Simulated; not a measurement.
## Glassy ZnIn2Ga2O7 (180 atoms): cost and accuracy of settings

Aim: see how far forces, energy, pressure and gap of glassy ZnIn2Ga2O7 (180 atoms) move when the settings change, and what each change costs. A setting counts as converged where the r.m.s. difference of forces stays under 1 % of the r.m.s. force.

Program: an electronic-structure code. Level of theory: Kohn-Sham DFT, PBE, PAW (set soft_2), plane waves. Results are calculated unless marked as measured.

**Experiments to compare with.** The optical gap of an amorphous indium gallium zinc oxide film sputtered in pure argon was obtained from UV-visible absorption (“Argon and Oxygen Gas Flow Rate Dependency of Sputtering-Based Indium-Gallium-Zinc Oxide Thin-Film Transistors”, 2023, PMC10383919): optical gap 3.63 eV.

### 1. The structure

The cell holds 180 atoms: 30 Ga, 30 In, 105 O and 15 Zn. Cell: a = 13.276 Å, b = 13.276 Å, c = 13.276 Å, α = 90.0°, β = 90.0°, γ = 90.0°. 180 atoms (30 Fe, 30 Sc, 105 O, 15 Zn) placed at random at 4.03 g/cm³, melted at 4500 K for 20 ps at fixed volume with the Morse and Coulomb pair potential with partial charges (Pedone, Malavasi, Menziani, Cormack and Segre, J. Phys. Chem. B 110, 11780 (2006)). Quenched from 4500 K to 300 K at 20 K/ps and fixed volume, held 5 ps. Then Fe was replaced by Ga, Sc was replaced by In (the potential has no terms for the new elements, so the cell is a start for a DFT relaxation).

Before any run, some limits are plain. The quench rate of 20 K/ps is many orders above laboratory rates, so the cell is likely richer in defects and strain than a real sample. The starting topology of bonds comes from the classical model, and needn't be the one that DFT or experiment would give. Only the Γ point is sampled, in a cell whose shortest periodic width is 13 Å.

### 2. Plane-wave single point

This run is the reference for what follows, at a cutoff of 420 eV.

input.yaml

```yaml
crystal:
  lattice:
    - [13.2759, 0.0, 0.0]
    - [0.0, 13.2759, 0.0]
    - [0.0, 0.0, 13.2759]
  atoms:
    - { symbol: Ga, position: [0.27612, 0.63669, 0.78001] }
    - { symbol: Ga, position: [0.48126, 0.07244, 0.87982] }
    - { symbol: Ga, position: [0.3038, 0.8688, 0.16744] }
    - { symbol: Ga, position: [0.03552, 0.01, 0.90858] }
    - { symbol: Ga, position: [0.82891, 0.24667, 0.07919] }
    - { symbol: Ga, position: [0.36248, 0.66428, 0.0074] }
    - { symbol: Ga, position: [0.50838, 0.8877, 0.02698] }
    - { symbol: Ga, position: [0.09134, 0.82564, 0.74806] }
    - { symbol: Ga, position: [0.66898, 0.10374, 0.68489] }
    - { symbol: Ga, position: [0.71142, 0.89137, 0.50691] }
    - { symbol: Ga, position: [0.31902, 0.9054, 0.39054] }
    - { symbol: Ga, position: [0.88818, 0.0709, 0.24287] }
    - { symbol: Ga, position: [0.09277, 0.11729, 0.36388] }
    - { symbol: Ga, position: [0.51909, 0.01884, 0.46027] }
    - { symbol: Ga, position: [0.25907, 0.05151, 0.98266] }
    - { symbol: Ga, position: [0.26844, 0.23867, 0.1861] }
    - { symbol: Ga, position: [0.50475, 0.92583, 0.66348] }
    - { symbol: Ga, position: [0.70442, 0.00492, 0.30921] }
    - { symbol: Ga, position: [0.91293, 0.87792, 0.33986] }
    - { symbol: Ga, position: [0.96895, 0.70089, 0.14815] }
    - { symbol: Ga, position: [0.80301, 0.09292, 0.89826] }
    - { symbol: Ga, position: [0.69307, 0.74461, 0.70616] }
    - { symbol: Ga, position: [0.16929, 0.81981, 0.97622] }
    - { symbol: Ga, position: [0.72982, 0.69887, 0.31392] }
    - { symbol: Ga, position: [0.60856, 0.69393, 0.0929] }
    - { symbol: Ga, position: [0.04226, 0.22808, 0.87391] }
    - { symbol: Ga, position: [0.51828, 0.77865, 0.46664] }
    - { symbol: Ga, position: [0.52047, 0.87956, 0.26184] }
    - { symbol: Ga, position: [0.89523, 0.41721, 0.92738] }
    - { symbol: Ga, position: [0.88185, 0.30682, 0.32611] }
    - { symbol: In, position: [0.69689, 0.58616, 0.50085] }
    - { symbol: In, position: [0.40698, 0.372, 0.33919] }
    [... 142 atom lines left out ...]
    - { symbol: Zn, position: [0.08335, 0.61396, 0.93945] }
    - { symbol: Zn, position: [0.21262, 0.64026, 0.16131] }
    - { symbol: Zn, position: [0.81684, 0.61438, 0.97758] }
    - { symbol: Zn, position: [0.58272, 0.56008, 0.88196] }
    - { symbol: Zn, position: [0.62654, 0.39198, 0.68126] }
    - { symbol: Zn, position: [0.84646, 0.91036, 0.74309] }
kpoints:
  mp_grid: { grid: [1, 1, 1] }
hamiltonian:
  xc: pbe
scf:
  occupations: { method: fermi_dirac, width: 0.05 }
output:
  forces: true
  stress: true
  populations: true
  dos:
    method: { smearing: { sigma: 0.1 } }
    de: 0.1
    projected: { site_lists: { Ga: [Ga], In: [In], O: [O], Zn: [Zn] } }
  eigenvalues: true
  write_density: true
  write_potential: true
  volumetric_format: npy
```

Launch:

```bash
dft run input.yaml --threads 8 --pin off --max-ram 15872MiB --backend cpu --events-out ev --progress --plain --runs-dir out
```

Numbers of over 12 decimals in the logs are rounded to 6 here.

The program printed:

```text
Engine: dft, x86_64-unknown-linux-gnu
Pseudopotentials: kind: paw
Pseudopotential: Ga, paw, valence charge 13, recommended cutoff 420 eV (normal), Ga.paw
Pseudopotential: In, paw, valence charge 13, recommended cutoff 420 eV (normal), In.paw
Pseudopotential: O, paw, valence charge 6, recommended cutoff 420 eV (normal), O.paw
Pseudopotential: Zn, paw, valence charge 12, recommended cutoff 420 eV (normal), Zn.paw
[... 5 lines on functional and potentials left out ...]
Crystal: 180 atoms, lattice volume = 2339.871 Å³
Basis set: ecut = 420 eV, 45817 PW (Γ), exchange–correlation on 180×180×180 points (8 copies of the dense FFT grid, shifted against one another)
Bands: 975, of which v1, the nominal top of the filled ones, is band 795 counted from 1 (794 counted from 0)
Symmetry: 1 space group operations
Space group: P1 (ITA 1), of the structure as read, at distance tolerance 1.3e-4 Å
k-points: 1
[... 9 lines on functional and potentials left out ...]
Initial density: superposition of atomic densities (neutral atoms: chi_scale 0, normalization atom), corrected by the library's trained network
Initial wavefunctions: pseudopotential atomic-orbital guess
Functional: x = pbe(κ = 0.804, μ = 0.219515), c = pbe(β = 0.066725)
SCF iter   1: F=—  HF=-390791.641665 eV  |F-HF|=—  |Δ(HF+E_count)|=         —  Δρ=2.24e-3  dr2=1.40e-1  ethr=1.77e-3  ⟨swp⟩=5.0  Hψ=3257  notcnv=0  defer=162
preconditioner: auto → Resta (q_TF=auto, 2.558 Å⁻¹)  ε∞=4.9  [insulator: Δε(μ)=0.592 eV  Ē_g=15.518 eV  σ=0.050 eV  W_gap=0.99  n_scr=690 (ndim 8)  ℏωp=30.6 eV  f_vac=0.085  D(μ)=0.27/eV (n_scr^D=0)  ε∞_Penn≈4.9]
SCF iter   2: F=—  HF=-390791.632115 eV  |F-HF|=—  |Δ(HF+E_count)|=   9.55e-3  Δρ=1.21e-3  dr2=3.09e-2  ethr=8.80e-6  ⟨swp⟩=2.0  Hψ=1917  notcnv=0  defer=173
SCF iter   3: F=—  HF=-390791.634351 eV  |F-HF|=—  |Δ(HF+E_count)|=   2.24e-3  Δρ=5.54e-4  dr2=1.07e-2  ethr=1.94e-6  ⟨swp⟩=2.0  Hψ=1579  notcnv=0  defer=173
SCF iter   4: F=—  HF=-390791.634273 eV  |F-HF|=—  |Δ(HF+E_count)|=   7.83e-5  Δρ=1.70e-4  dr2=7.14e-4  ethr=6.75e-7  ⟨swp⟩=2.0  Hψ=1515  notcnv=0  defer=173
SCF iter   5: F=—  HF=-390791.634447 eV  |F-HF|=—  |Δ(HF+E_count)|=   1.75e-4  Δρ=1.11e-4  dr2=2.84e-4  ethr=4.49e-8  ⟨swp⟩=2.0  Hψ=1597  notcnv=0  defer=173
SCF iter   6: F=—  HF=-390791.634476 eV  |F-HF|=—  |Δ(HF+E_count)|=   2.92e-5  Δρ=3.45e-5  dr2=3.32e-5  ethr=1.78e-8  ⟨swp⟩=2.0  Hψ=1597  notcnv=0  defer=173
SCF iter   7: F=—  HF=-390791.635629 eV  |F-HF|=—  |Δ(HF+E_count)|=   1.15e-3  Δρ=2.16e-5  dr2=1.15e-5  ethr=2.09e-9  ⟨swp⟩=3.0  Hψ=1594  notcnv=0  defer=173
SCF iter   8: F=—  HF=-390791.635632 eV  |F-HF|=—  |Δ(HF+E_count)|=   3.21e-6  Δρ=9.95e-6  dr2=2.73e-6  ethr=7.23e-10  ⟨swp⟩=3.0  Hψ=1506  notcnv=0  defer=173
SCF iter   9: F=—  HF=-390791.635634 eV  |F-HF|=—  |Δ(HF+E_count)|=   1.33e-6  Δρ=5.43e-6  dr2=8.04e-7  ethr=1.72e-10  ⟨swp⟩=3.0  Hψ=1505  notcnv=0  defer=173
SCF iter  10: F=—  HF=-390791.635634 eV  |F-HF|=—  |Δ(HF+E_count)|=   1.72e-7  Δρ=1.94e-6  dr2=1.11e-7  ethr=5.06e-11  ⟨swp⟩=2.0  Hψ=1506  notcnv=0  defer=173
SCF iter  11: F=-390791.635634 eV  HF=-390791.635634 eV  |F-HF|=9.26e-9  |Δ(HF+E_count)|=   9.36e-8  Δρ=1.30e-6  dr2=4.41e-8  ethr=6.29e-12  ⟨swp⟩=16.0  Hψ=7590  notcnv=0
SCF 1 converged in 11 iterations: F = -390791.635634 eV  dr2 = 4.41e-8
  greatest PAW one-centre occupation: 0.998 electrons in one spin orbital (limit 2), on the Ga atom at site 13 (counted from 0), in its partial waves of l = 2
SCF converged after 11 iterations
Free energy (F): -390791.635634 eV
Harris-Foulkes:  -390791.635634 eV  (|F-HF|=9.26e-9)
Internal energy: -390791.629273 eV  (E = F + TS)
E sigma→0 (E₀):  -390791.632453 eV
Entropy (-TS):   -0.006361 eV (-0.035 meV/atom)
Fermi energy:    7.627355 eV
--- Per-component energies (eV) ---
  E_band       = -2309.089825
  E_kinetic    = 31093.467598
  E_local      = -170156.195348  (includes V_loc(G=0)·N_el)
  E_nonlocal   = 38463.946655
  E_hartree    = 72746.887720
  E_xc         = -18175.146029
  E_vxc        = -15198.450893  (∫ρ·V_xc dr)
  E_paw        = -228855.322330  (= ΣΔE_a)
  E_vpaw       = -32005.884087  (= ΣTr[D̂ρ^β])
  E_aug_tail   = 0.246085  (compensation charges beyond the density's cutoff)
  E_ewald      = -115909.513624
  E_smearing   = -0.006361  (= −TS)
  E_closure    = -0.000000  (closes the sum)
  Σ components = -390791.635634   (vs F -390791.635634, Δ=0.00e0)
--- Forces (eV/Å), atoms counted from 1 ---
  atom   1  Ga    -0.14771621    -0.66045457     0.05538566
  atom   2  Ga    -1.12821714    -0.29796104    -0.63910502
  atom   3  Ga     0.14776690    -0.46317626    -0.36634551
  atom   4  Ga     0.65836747     0.74710941     0.65387539
  atom   5  Ga     0.19918167     0.33405916     0.08515250
  atom   6  Ga     0.73968683    -0.13122964     0.24186815
  atom   7  Ga    -1.70428417     0.07403506     0.80423467
  atom   8  Ga    -1.54306463    -1.25465900    -0.13097295
  atom   9  Ga     0.41976793     0.03678221     0.16451281
  atom  10  Ga     0.28269469     0.35519481     0.22608812
  atom  11  Ga     0.43580667     0.42146899    -0.08737619
  atom  12  Ga     0.95426324     0.98624068    -0.62705419
  atom  13  Ga     0.02485260     0.13980424    -0.91964271
  atom  14  Ga    -0.15927699     0.10922981    -0.67472296
[...]
atom 179  Zn     0.75050139     0.66424516    -1.00702011
  atom 180  Zn     0.10264323     0.62907486    -0.65656814
  max |Σ_I F_I| component: 2.85e-5 eV/Å
--- Stress (GPa, compression-positive) ---
       -1.174911       0.522899       0.420725
        0.522899       0.019602       0.299628
        0.420725       0.299629      -0.168722
  P = ⅓ Tr σ = -0.4413 GPa (-4.413 kbar)
--- Band table (eV) ---
  k-point 0: bands = ["-12.0233", "-11.5097", "-11.4228", "-11.2966", [... 959 levels ...], "16.8432", "16.8859", "16.9047", "16.9142", "16.9401", "16.9743", "16.9946", "17.0107", "17.0546", "17.0867", "17.1485", "17.1607"]
--- Löwdin populations: 180 sites ---
  site symbol       q [e]
     0     Ga     12.0651
     1     Ga     12.0151
     2     Ga     11.9950
[...]
179     Zn     10.4969
  spilling = 0.004014 (of n_electrons = 1590.000000)
```

Elapsed: 58 s, on 8 threads of Intel Xeon Platinum 8488C (Sapphire Rapids), shared host; peak memory 5.4 GiB; 6.8 min of CPU time.

Numbers from this run:

```yaml
free_energy: -390791.6356 eV
free_energy_per_atom: -2171.0646 eV/atom
scf_cycles: 11
pressure: -0.4413 GPa
r_m_s_force_component: 0.7392 eV/Å
longest_force: 3.146 eV/Å
fermi_energy: 7.627 eV
spacing_of_highest_filled_and_lowest_empty_level: 0.5527 eV
spilling_of_the_projection: 0.004014
```

The r.m.s. force component of 0.74 eV/Å and the pressure of -0.44 GPa set the scale for the differences below.

### 3. Support functions low

The cell is solved in localised support functions.

This step: Kohn-Sham DFT, PBE, PAW (set soft_2), localised support functions (low).

input.yaml, the sections that differ from step 2:

```yaml
scf:
  occupations: { method: fermi_dirac, width: 0.05 }
  eigensolver: { kind: { support_functions: { accuracy: low } } }
  max_iter: 150
output:
  forces: true
  stress: true
  populations: true
  dos:
    method: { smearing: { sigma: 0.08 } }
    de: 0.1
    projected: { site_lists: { Ga: [Ga], In: [In], O: [O], Zn: [Zn] } }
# crystal, kpoints, hamiltonian: as in step 2
```

The program printed:

```text
Warning: scf.eigensolver.kind.support_functions: disabling space-group detection — the functions' gradient is summed over unrotated k-points, so no spatial operation reduces the k-mesh or symmetrises the density; time reversal is kept, so that k and −k are solved as one point where they differ and the mesh holds both, and exact exchange and, on two spinor components, a DFT+U term hold to it where the run has them: [...]
settings of this run that can trade accuracy for cost: scf.eigensolver.kind.support_functions; scf.eigensolver.kind.support_functions.accuracy: low [...]
[...]
Crystal: 180 atoms, lattice volume = 2339.871 Å³
Basis set: ecut = 420 eV, 45817 PW (Γ), exchange–correlation on 192×192×192 points (8 copies of the dense FFT grid, shifted against one another)
Bands: 954, of which v1, the nominal top of the filled ones, is band 795 counted from 1 (794 counted from 0)
Symmetry: 1 space group operations
k-points: 1
[...]
SCF iter   1: F=—  HF=-390703.602895 eV  |F-HF|=—  |Δ(HF+E_count)|=         —  Δρ=9.95e-2  dr2=1.55e2  ethr=1.00e-1
[...]
SCF iter  13: F=—  HF=-390792.603874 eV  |F-HF|=—  |Δ(HF+E_count)|=   8.86e-3  Δρ=9.77e-5  dr2=1.86e-4  ethr=5.61e-8  κ⁻¹=1.1e-4(r=7)
SCF iter  14: F=-390792.610731 eV  HF=-390792.610745 eV  |F-HF|=1.47e-5  |Δ(HF+E_count)|=   6.87e-3  Δρ=3.13e-5  dr2=2.73e-5  ethr=1.17e-8
SCF 1 converged in 14 iterations: F = -390792.696479 eV  dr2 = 2.73e-5
[...]
output.dos: on the support functions the solved levels are converged up to 7.009 eV from the Fermi level, so that the curves end at 6.549 eV, below the run's highest bands: a larger scf.n_extra_bands or scf.max_iter (beside forces or a stress its default or more) can extend them
SCF converged after 14 iterations
Stability not checked: this state was not tested for a lower state beside it, because the mixer in use, unlike msr1, does not test its closes by its own steps (another_mixer; see scf.mixing.algorithm and scf.lower_state_search)
Free energy (F): -390792.696479 eV
[...]
Internal energy: -390792.690207 eV  (E = F + TS)
E sigma→0 (E₀):  -390792.693343 eV
Entropy (-TS):   -0.006272 eV (-0.035 meV/atom)
Fermi energy:    7.627477 eV
[...]
Σ components = -390792.696479   (vs F -390792.696479, Δ=0.00e0)
--- Forces (eV/Å), atoms counted from 1 ---
  atom   1  Ga    -0.14765637    -0.65899862     0.05526221
  atom   2  Ga    -1.12850976    -0.29654150    -0.63859377
  atom   3  Ga     0.14790927    -0.46383232    -0.36729407
  atom   4  Ga     0.65869906     0.74652485     0.65407408
[...]
atom 180  Zn     0.09932557     0.62933988    -0.65429139
  max |Σ_I F_I| component: 4.30e-3 eV/Å
--- Stress (GPa, compression-positive) ---
       -1.186455       0.522580       0.422264
        0.522579       0.011187       0.298851
        0.422262       0.298853      -0.180447
  P = ⅓ Tr σ = -0.4519 GPa (-4.519 kbar)
--- Band table (eV) ---
[...]
guard bands above this table: 58 of the run's 954 bands (output.publish_guard_bands: true publishes all)
--- Löwdin populations: 180 sites ---
  site symbol       q [e]
     0     Ga     12.0653
     1     Ga     12.0153
     2     Ga     11.9954
[...]
179     Zn     10.4970
  spilling = 0.004028 (of n_electrons = 1590.000000)
[...]
```

It took 2.8 min on 8 threads; peak memory 6 GiB; 22 min of CPU time.

The program notes that the band table was not solved further than the SCF left it and it switched symmetry off.

Keys that differ from the reference: support_functions.accuracy = "low" and scf.max_iter = 150.

Forces differ from the reference by 1.3 meV/Å r.m.s., 0.18 % of their size, well within a tolerance of 1 %; the energy by -5.9 meV/atom. It took 2.8 min and 14 cycles; the reference's time can't be set against it, since the two runs asked for unlike analyses.

### 4. Cutoff 500 eV

The basis is enlarged, to see how much basis error the reference still holds. It goes from 420 to 500 eV.

This step: Kohn-Sham DFT, PBE, PAW (set soft_2), plane waves.

input.yaml, the sections that differ from step 3:

```yaml
scf:
  occupations: { method: fermi_dirac, width: 0.05 }
output:
  forces: true
  stress: true
  populations: intrinsic
  dos:
    method: { smearing: { sigma: 0.15 } }
    de: 0.1
    projected: { site_lists: { Ga: [Ga], In: [In], O: [O], Zn: [Zn] } }
  eigenvalues: true
basis:
  ecutwfc: "500 eV"
# crystal, kpoints, hamiltonian: as in step 3
```

The program printed:

```text
[...]
Crystal: 180 atoms, lattice volume = 2339.871 Å³
Basis set: ecut = 500 eV, 59373 PW (Γ), exchange–correlation on 200×200×200 points (8 copies of the dense FFT grid, shifted against one another)
Bands: 975, of which v1, the nominal top of the filled ones, is band 795 counted from 1 (794 counted from 0)
Symmetry: 1 space group operations
[...]
k-points: 1
[...]
SCF iter   1: F=—  HF=-390792.441556 eV  |F-HF|=—  |Δ(HF+E_count)|=         —  Δρ=2.40e-3  dr2=1.42e-1  ethr=1.77e-3  ⟨swp⟩=5.0  Hψ=3271  notcnv=0  defer=162
[...]
SCF iter  10: F=—  HF=-390792.431092 eV  |F-HF|=—  |Δ(HF+E_count)|=   1.97e-7  Δρ=2.23e-6  dr2=1.49e-7  ethr=7.05e-11  ⟨swp⟩=2.0  Hψ=1545  notcnv=0  defer=173
SCF iter  11: F=-390792.431092 eV  HF=-390792.431092 eV  |F-HF|=8.61e-9  |Δ(HF+E_count)|=   9.31e-8  Δρ=1.32e-6  dr2=4.70e-8  ethr=6.29e-12  ⟨swp⟩=12.0  Hψ=4814  notcnv=0
SCF 1 converged in 11 iterations: F = -390792.431092 eV  dr2 = 4.70e-8
[...]
SCF converged after 11 iterations
Free energy (F): -390792.431092 eV
[...]
Internal energy: -390792.424802 eV  (E = F + TS)
E sigma→0 (E₀):  -390792.427947 eV
Entropy (-TS):   -0.006290 eV (-0.035 meV/atom)
Fermi energy:    7.627530 eV
[...]
Σ components = -390792.431092   (vs F -390792.431092, Δ=0.00e0)
--- Forces (eV/Å), atoms counted from 1 ---
  atom   1  Ga    -0.14701071    -0.66042355     0.05526995
  atom   2  Ga    -1.12878388    -0.29893377    -0.63907820
  atom   3  Ga     0.14831030    -0.46325265    -0.36602047
  atom   4  Ga     0.65936592     0.74743327     0.65431272
[...]
atom 180  Zn     0.10021346     0.63056781    -0.65471162
  max |Σ_I F_I| component: 2.80e-5 eV/Å
--- Stress (GPa, compression-positive) ---
       -1.188281       0.522968       0.421211
        0.522968       0.007389       0.299231
        0.421211       0.299231      -0.181093
  P = ⅓ Tr σ = -0.4540 GPa (-4.540 kbar)
--- Band table (eV) ---
[...]
--- intrinsic populations: 180 sites ---
  site symbol       q [e]
     0     Ga     12.0769
     1     Ga     12.0247
     2     Ga     12.0093
[...]
179     Zn     10.5098
  spilling = 0.000000 (of n_electrons = 1590.000000)
```

Wall time 80 s (8 threads); peak memory 6.8 GiB.

Forces differ from the reference by 1.1 meV/Å r.m.s., 0.15 % of their size, well within a tolerance of 1 %; the energy by -4.4 meV/atom.

(Continued in part 2 of 3.)

[Logs are printed without paths, hosts, clocks, repeated set-up lines and the standing remarks that a program may print on its own settings, such as how far it seeks lower states.]

[Hosts, paths, dates, database ids (printed as entryN), source tags and the programs' standing remarks are cut or masked in the printed files.]
